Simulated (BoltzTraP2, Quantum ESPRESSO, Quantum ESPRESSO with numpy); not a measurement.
# BP: polar coupling, polarons and model mobilities

Wanted: Fröhlich constants, polaron energies and a first estimate of mobilities in BP.

Calculated with Quantum ESPRESSO 7.5; DFT LDA, scalar-relativistic, plane waves, PseudoDojo norm-conserving pseudopotentials.

**1. Starting point**

The structure is cubic, space group F-43m (No. 216). Conventional cell: a = 4.538 Å, b = 4.538 Å, c = 4.538 Å, α = 90.00°, β = 90.00°, γ = 90.00°. Nearest to B lie 4 P at 1.97 Å. Nearest to P lie 4 B at 1.97 Å. Farther neighbours are not listed.

**2. Ground state**

The self-consistent density of the unstrained cell, on which its band runs build.

Input file scf.in:

```
&control
   calculation = 'scf'
   prefix = 'x'
   outdir = './tmp'
   pseudo_dir = './pseudo'
   tprnfor = .true.
   tstress = .true.
/
&system
   ibrav = 0
   nat = 2
   ntyp = 2
   ecutwfc = 76.0
   occupations = 'fixed'
   nbnd = 6
/
&electrons
   conv_thr = 1.0d-12
   mixing_beta = 0.7
   electron_maxstep = 100
/
ATOMIC_SPECIES
 B      10.8100  B.upf
 P      30.9738  P.upf
CELL_PARAMETERS angstrom
     0.000000000    2.269000000    2.269000000
     2.269000000    0.000000000    2.269000000
     2.269000000    2.269000000    0.000000000
ATOMIC_POSITIONS crystal
 B      0.000000000   0.000000000   0.000000000
 P      0.750000000   0.750000000   0.750000000
K_POINTS automatic
 10 10 10 0 0 0
```

Command:

```sh
$ OMP_NUM_THREADS=1 mpirun -n 8 pw.x -nk 8 -in scf.in > scf.out
```

What it wrote:

```text
Program PWSCF v.7.5

     This program is part of the open-source Quantum ESPRESSO suite
     for quantum simulation of materials; please cite
         "P. Giannozzi et al., J. Phys.:Condens. Matter 21 395502 (2009);
         "P. Giannozzi et al., J. Phys.:Condens. Matter 29 465901 (2017);
         "P. Giannozzi et al., J. Chem. Phys. 152 154105 (2020);
     in publications or presentations arising from this work. More details at

     Message from routine setup:
[...]
Total force =     0.000000     Total SCF correction =     0.000000

     Computing stress (Cartesian axis) and pressure

          total   stress  (Ry/bohr**3)                   (kbar)     P=      -55.92
[...]
0.00000000  -0.00038014  -0.00000000            0.00      -55.92       -0.00
   0.00000000  -0.00000000  -0.00038014            0.00       -0.00      -55.92

     Writing all to output data dir ./tmp/x.save/ :
     XML data file, charge density, pseudopotentials, collected wavefunctions

   JOB DONE.
[key lines of the parts left out:]
!    total energy              =     -19.89106297 Ry
convergence has been achieved in  11 iterations
```

Elapsed: 2.7 s, on 8 MPI ranks of Arm Neoverse V1, shared host; peak memory 0.08 GiB.

Numbers from this step:

- free energy: -270.6317 eV
- energy per atom: -135.3158 eV
- volume per atom: 11.68 Å³
- pressure: -5.592 GPa
- gap on the ground-state mesh: 1.201 eV

At this level the gap is 1.20 eV on the k-mesh of the self-consistent run, which can miss the band edges.

**3. Effective masses**

The curvature is taken from levels at small steps around each extremum, in 13 directions and at two step lengths.

Input file bands.in:

```
&control
  verbosity = 'high'
   calculation = 'bands'
   prefix = 'x'
   outdir = './tmp'
   pseudo_dir = './pseudo'
/
&system
  nbnd = 12
   ibrav = 0
   nat = 2
   ntyp = 2
   ecutwfc = 76.0
   occupations = 'fixed'
/
&electrons
  diago_full_acc = .true.
  diago_thr_init = 1.0d-9
   conv_thr = 1.0d-12
   mixing_beta = 0.7
   electron_maxstep = 100
/
ATOMIC_SPECIES
 B      10.8100  B.upf
 P      30.9738  P.upf
CELL_PARAMETERS angstrom
     0.000000000    2.269000000    2.269000000
     2.269000000    0.000000000    2.269000000
     2.269000000    2.269000000    0.000000000
ATOMIC_POSITIONS crystal
 B      0.000000000   0.000000000   0.000000000
 P      0.750000000   0.750000000   0.750000000
K_POINTS crystal
 106
   0.000000000  0.412210547  0.412210547 1
   0.000000000  0.426655449  0.426655449 1
   0.014444903  0.412210547  0.426655449 1
   0.014444903  0.426655449  0.412210547 1
   0.010214089  0.422424635  0.432638724 1
  -0.010214089  0.422424635  0.412210547 1
   0.010214089  0.432638724  0.422424635 1
  -0.010214089  0.412210547  0.422424635 1
      [... 98 more points cut here ...]
```

Command:

```sh
$ OMP_NUM_THREADS=1 mpirun -n 8 pw.x -nk 8 -in bands.in > bands.out
```

What it wrote:

```text
[banner, memory and clock lines left out]
Program PWSCF v.7.5

     Atomic positions and unit cell read from directory:
     ./tmp/x.save/

     Message from routine setup:
     using ibrav=0 with symmetry is DISCOURAGED, use correct ibrav instead

     G-vector sticks info

     bravais-lattice index     =            0
     lattice parameter (alat)  =       6.0638  a.u.
     unit-cell volume          =     157.6631 (a.u.)^3
     number of atoms/cell      =            2
     number of atomic types    =            2
     number of electrons       =         8.00
[...]
23.6715  25.0168  27.1119  27.4915

          k = 0.5830 0.0204 0.0000 (  1749 PWs)   bands (ev):

    -2.5474   1.7440   5.0757   5.0836  10.2467  11.2013  20.0538  20.0957
    23.5279  24.8351  26.9154  27.7596

          k = 0.5830 0.0000 0.0204 (  1749 PWs)   bands (ev):

    -2.5474   1.7440   5.0757   5.0836  10.2467  11.2013  20.0538  20.0957
    23.5279  24.8351  26.9154  27.7596

     [... levels at further points cut ...]
          k = 0.0088-0.0088-0.0088 (  1807 PWs)   bands (ev):

    -6.3724   8.9964   9.0168   9.0168  12.4163  12.4163  12.4207  16.3715
    20.3029  21.0880  21.0880  24.5732

     XML data file, pseudopotentials, collected wavefunctions
```

The job ended after 6.2 s (8 MPI ranks; peak memory 0.09 GiB; 49 s of CPU time).

Numbers from this step:

* gap: 1.198 eV
* least direct gap at the extrema: 3.387 eV

Principal masses from central differences at 0.008 and 0.03 1/Å; none where several bands meet, where no mass tensor could be fitted or where the gap at the point is too small for a parabola; 0.04 and 0.08 1/Å away from Γ, where the plane-wave count jumps with k. Band extrema:

| band | point | k1 | k2 | k3 | valleys in the zone | degeneracy | E - E_VBM (eV) | direct gap there (eV) | m1 (m_e) | m2 (m_e) | m3 (m_e) | DOS mass of one valley (m_e) | conductivity mass (m_e) | non-parabolicity (1/eV) |
| --- | --- | --- | --- | --- | --- | --- | --- | --- | --- | --- | --- | --- | --- | --- |
| conduction | Γ-X 0.82 | 0 | 0.4122 | 0.4122 | 6 | 1 | 1.198 | 5.126 | 0.228 | 0.228 | 1.2 | 0.397 | 0.312 | - |
| valence | Γ | 0 | 0 | 0 | 1 | 3 | 0 | 3.387 | - | - | - | - | - | - |

The refined gap is 1.198 eV, 4 meV under the value on the ground-state mesh, which misses an extremum. The valence top is threefold here, which spin–orbit coupling would split.

**4. Deformation potentials**

Levels of different cells share no zero. Differences between bands need none; single edges are taken against the potential at the nuclei.

This step: DFT LDA, scalar-relativistic, plane waves, PseudoDojo norm-conserving pseudopotentials (Quantum ESPRESSO with numpy post-processing).

Numbers from this step:

```yaml
bulk_modulus: 153.9 GPa
conduction_volume_potential: 3.257 eV, from the electrostatic potential at the nuclei
valence_volume_potential: 2.088 eV, from the electrostatic potential at the nuclei
c11: 331.8 GPa
c12: 64.5 GPa
c44: 183.4 GPa
shear_deformation_potential_b: -3.249 eV (Bir-Pikus, valence band at Γ)
shear_deformation_potential_d: -4.59 eV (Bir-Pikus, valence band at Γ)
u_of_the_delta_valleys: 12.86 eV, Herring-Vogt Xi_u of that conduction valley
effective_acoustic_potentials: 8.69, 7.23 eV, electrons and holes, as the scattering model takes them: the volume part, with a shear part where a uniaxial potential or b and d were obtained; below cubic symmetry the r.m.s. over the strain directions that were run, each counted once
volume_deformation_potential_of_the_gap: 1.169 eV, dE_gap/dlnV
pressure_coefficient_of_the_gap: -7.6 meV/GPa
```

Central differences at +-0.01; hydro per unit volume strain; trig: xy = yz = xz; mean over a degenerate set; potential at the nuclei: smooth potential under a Gaussian of 0.2 Å, mean over atoms; neither reference gives absolute potentials. Deformation, by row:

| strain | band | point | kx (Å⁻¹) | ky (Å⁻¹) | kz (Å⁻¹) | dE/d(strain), from the electrostatic potential at the nuclei (eV) | the same from the deepest semicore band (eV) | lowest branch less the mean (eV) | highest branch less the mean (eV) |
| --- | --- | --- | --- | --- | --- | --- | --- | --- | --- |
| hydro | conduction | Γ-X 0.82 | 1.141 | 0 | 0 | 3.257 | - | - | - |
| hydro | valence | Γ | 0 | 0 | 0 | 2.088 | - | 0 | 0 |
| zz | conduction | Γ-X 0.82 | 1.141 | 0 | 0 | -1.03 | - | - | - |
| zz | conduction | Γ-X 0.82 | 0 | 0 | 1.141 | 11.83 | - | - | - |
| zz | valence | Γ | 0 | 0 | 0 | 2.091 | - | -6.497 | 3.249 |
| trig | conduction | Γ-X 0.82 | 1.141 | 0 | 0 | 0.215 | - | - | - |
| trig | valence | Γ | 0 | 0 | 0 | 0.001 | - | -15.9 | 7.95 |

One per cent more volume, by uniform scaling, moves the gap of 1.20 eV by +12 meV.

**5. Zone-centre phonons and dielectric response**

Polar scattering is set by the two dielectric constants and the longitudinal optical modes, which linear response at the zone centre gives.

This step: DFT LDA, scalar-relativistic, plane waves, PseudoDojo norm-conserving pseudopotentials (Quantum ESPRESSO 7.5).

Input file ph.in:

```
phonons
&inputph
   prefix = 'x'
   outdir = './tmp'
   fildyn = 'g.dyn'
   tr2_ph = 1.0d-16
   epsil = .true.
/
0.000000000 0.000000000 0.000000000
```

scf.in is that of step 2.

Command:

```sh
$ OMP_NUM_THREADS=1 mpirun -n 8 ph.x -nk 8 -in ph.in > ph.out
```

What it wrote:

```text
[banner, memory and clock lines left out]
Program PHONON v.7.5

     ./tmp/x.save/

     IMPORTANT: XC functional enforced from input :
     Exchange-correlation= PW
                           (   1   4   0   0   0   0   0)
     Any further DFT definition will be discarded
     Please, verify this is what you really want

     G-vector sticks info

     Reading collected, re-writing distributed wavefunctions in ./tmp/

     Number and degeneracy of irreps per q-point
       N         xq(1)         xq(2)         xq(3)   N irreps
[...]
freq (    1) =       0.038384 [THz] =       1.280362 [cm-1]
     freq (    2) =       0.038384 [THz] =       1.280362 [cm-1]
     freq (    3) =       0.038384 [THz] =       1.280362 [cm-1]
     freq (    4) =      23.796675 [THz] =     793.771628 [cm-1]
     freq (    5) =      23.796675 [THz] =     793.771628 [cm-1]
     freq (    6) =      23.796675 [THz] =     793.771628 [cm-1]
 **************************************************************************

     Mode symmetry, T_d (-43m)  point group:

     freq (   1-   3) =          1.3  [cm-1]   --> T_2  G_15 P_4   I+R
     freq (   4-   6) =        793.8  [cm-1]   --> T_2  G_15 P_4   I+R
```

Run time: 20 s. Hardware: 8 MPI ranks; peak memory 0.22 GiB.

Numbers from this step:

| Quantity | Value |
| --- | --- |
| Γ frequencies | 1.28, 1.28, 1.28, 793.8, 793.8, 793.8 cm⁻¹ (negative: imaginary), no sum rule, no LO-TO term |
| Γ symmetry | T_2 G_15 P_4 I+R, T_2 G_15 P_4 I+R, T_2 G_15 P_4 I+R, T_2 G_15 P_4 I+R, T_2 G_15 P_4 I+R, T_2 G_15 P_4 I+R |

ε∞:

```
9.24 0.00 0.00
0.00 9.24 0.00
0.00 0.00 9.24
```

Born charge (rows field, columns displacement), before the sum rule (e), principal values of the symmetric part by kind of site:

| atom | atoms with these values | low | middle | high | mean |
| --- | --- | --- | --- | --- | --- |
| B1 | 1 | -0.5422 | -0.5422 | -0.5422 | -0.5422 |
| P2 | 1 | 0.5263 | 0.5263 | 0.5263 | 0.5263 |

In full for P2:

```
0.5263 0.0000 0.0000
0.0000 0.5263 0.0000
0.0000 0.0000 0.5263
```

Normalised displacements of the dynamical-matrix file; no sum rule. The modes at Γ (shares of kinetic energy by element, %):

| mode | frequency (cm⁻¹) | symmetry | B % | P % |
| --- | --- | --- | --- | --- |
| 1 | 1.3 | T_2 G_15 P_4 I+R | 26 | 74 |
| 2 | 1.3 | T_2 G_15 P_4 I+R | 26 | 74 |
| 3 | 1.3 | T_2 G_15 P_4 I+R | 26 | 74 |
| 4 | 793.8 | T_2 G_15 P_4 I+R | 74 | 26 |
| 5 | 793.8 | T_2 G_15 P_4 I+R | 74 | 26 |
| 6 | 793.8 | T_2 G_15 P_4 I+R | 74 | 26 |

Displacements in mode 5 (793.8 cm⁻¹), the largest set to 1:
```
B1   0.44  0.50 -1.00
P2  -0.15 -0.18  0.35
```

The ε∞ is isotropic, 9.24. Mean Born charge (rows field, columns displacement), before the sum rule: B1 -0.5422, P2 0.5263 e.

**6. dynmat.x**

The dynamical matrix is diagonalised with the sum rule, and the modes' dipoles give the ionic part of the static constant.

Input file dynmat.in:

```
&input
   fildyn = 'g.dyn'
   asr = 'simple'
   fileig = 'dynmat.eig'
   lperm = .true.
/
```

Command:

```sh
$ dynmat.x -in dynmat.in > dynmat.out
```

What it wrote:

```text
[banner, memory and clock lines left out]
Program DYNMAT v.7.5

     Reading Dynamical Matrix from file g.dyn
     ...Force constants read
     ...epsilon and Z* read
     A direction for q was not specified:TO-LO splitting will be absent

     Polarizability (A^3 units)
     multiply by 0.266867 for Clausius-Mossotti correction
        15.322602   -0.000000    0.000000
        -0.000000   15.322602    0.000000
         0.000000    0.000000   15.322602

     IR activities are in (D/A)^2/amu units

# mode   [cm-1]    [THz]      IR
    1     -0.00   -0.0000    0.0000
    2      0.00    0.0000    0.0000
    3      0.00    0.0000    0.0000
    4    793.77   23.7966    0.8218
    5    793.77   23.7966    0.8218
    6    793.77   23.7966    0.8218

Electronic dielectric permittivity tensor (relative, adimensional)
[...]
... with zone-center polar mode contributions
[...]
0.000000    9.360615    0.000000
         0.000000    0.000000    9.360615
```

It took 0.45 s on 1 thread; peak memory 0.22 GiB.

Numbers from this step:

| Quantity | Value |
| --- | --- |
| frequencies | 0, 0, 0, 793.8, 793.8, 793.8 cm⁻¹ |

Unit eigenvectors of the mass-weighted matrix after the sum rule; no LO-TO term. The modes at Γ (shares of kinetic energy by element, %):

| mode | frequency (cm⁻¹) | symmetry | B % | P % |
| --- | --- | --- | --- | --- |
| 1 | 0.0 | T_2 G_15 P_4 I+R | 26 | 74 |
| 2 | 0.0 | T_2 G_15 P_4 I+R | 26 | 74 |
| 3 | 0.0 | T_2 G_15 P_4 I+R | 26 | 74 |
| 4 | 793.8 | T_2 G_15 P_4 I+R | 74 | 26 |
| 5 | 793.8 | T_2 G_15 P_4 I+R | 74 | 26 |
| 6 | 793.8 | T_2 G_15 P_4 I+R | 74 | 26 |

Each mode apart, no LO-TO term. Lines of the infrared spectrum (strongest = 100):

| position (cm⁻¹) | lines merged | label | IR intensity, relative |
| --- | --- | --- | --- |
| 794 | 3 | T_2 G_15 P_4 I+R | 100 |

ε₀ (ions relaxed, fixed cell):

```
9.36 0.00 0.00
0.00 9.36 0.00
0.00 0.00 9.36
```

The highest mode in this list at Γ, 793.8 cm⁻¹, is mostly motion of B (74 % of the kinetic energy). The strongest infrared line lies at 794 cm⁻¹ (T_2 G_15 P_4 I+R).

**7. Zone-centre modes with the field of longitudinal waves**

Input file dynmat.in:

```
&input
   fildyn = 'g.dyn'
   asr = 'simple'
   fileig = 'dynmat.eig'
   q(1) = 1.0
   q(2) = 0.0
   q(3) = 0.0
/
```

Command:

```sh
$ dynmat.x -in dynmat.in > dynmat.out
```

What it wrote:

```text
[banner, memory and clock lines left out]
Program DYNMAT v.7.5

     Reading Dynamical Matrix from file g.dyn
     ...Force constants read
     ...epsilon and Z* read

     Polarizability (A^3 units)
     multiply by 0.266867 for Clausius-Mossotti correction
        15.322602   -0.000000    0.000000
        -0.000000   15.322602    0.000000
         0.000000    0.000000   15.322602

     IR activities are in (D/A)^2/amu units

# mode   [cm-1]    [THz]      IR
    1     -0.00   -0.0000    0.0000
    2      0.00    0.0000    0.0000
    3      0.00    0.0000    0.0000
    4    793.77   23.7966    0.8218
    5    793.77   23.7966    0.8218
    6    798.87   23.9494    0.8218
```

Wall time 0.45 s (1 thread); peak memory 0.22 GiB.

This step gave:

| Item | Value |
| --- | --- |
| frequencies | 0, 0, 0, 793.8, 793.8, 798.9 cm⁻¹ |

(Part 1 of 2 ends here.)

[Launcher and loader lines and one remark on files are left out of these logs.]

[Logs are printed without paths, hosts, clocks, repeated set-up lines and the standing remarks that a program may print on its own settings, such as how far it seeks lower states.]

[Hosts, paths, dates, database ids (printed as entryN), source tags and the programs' standing remarks are cut or masked in the printed files.]
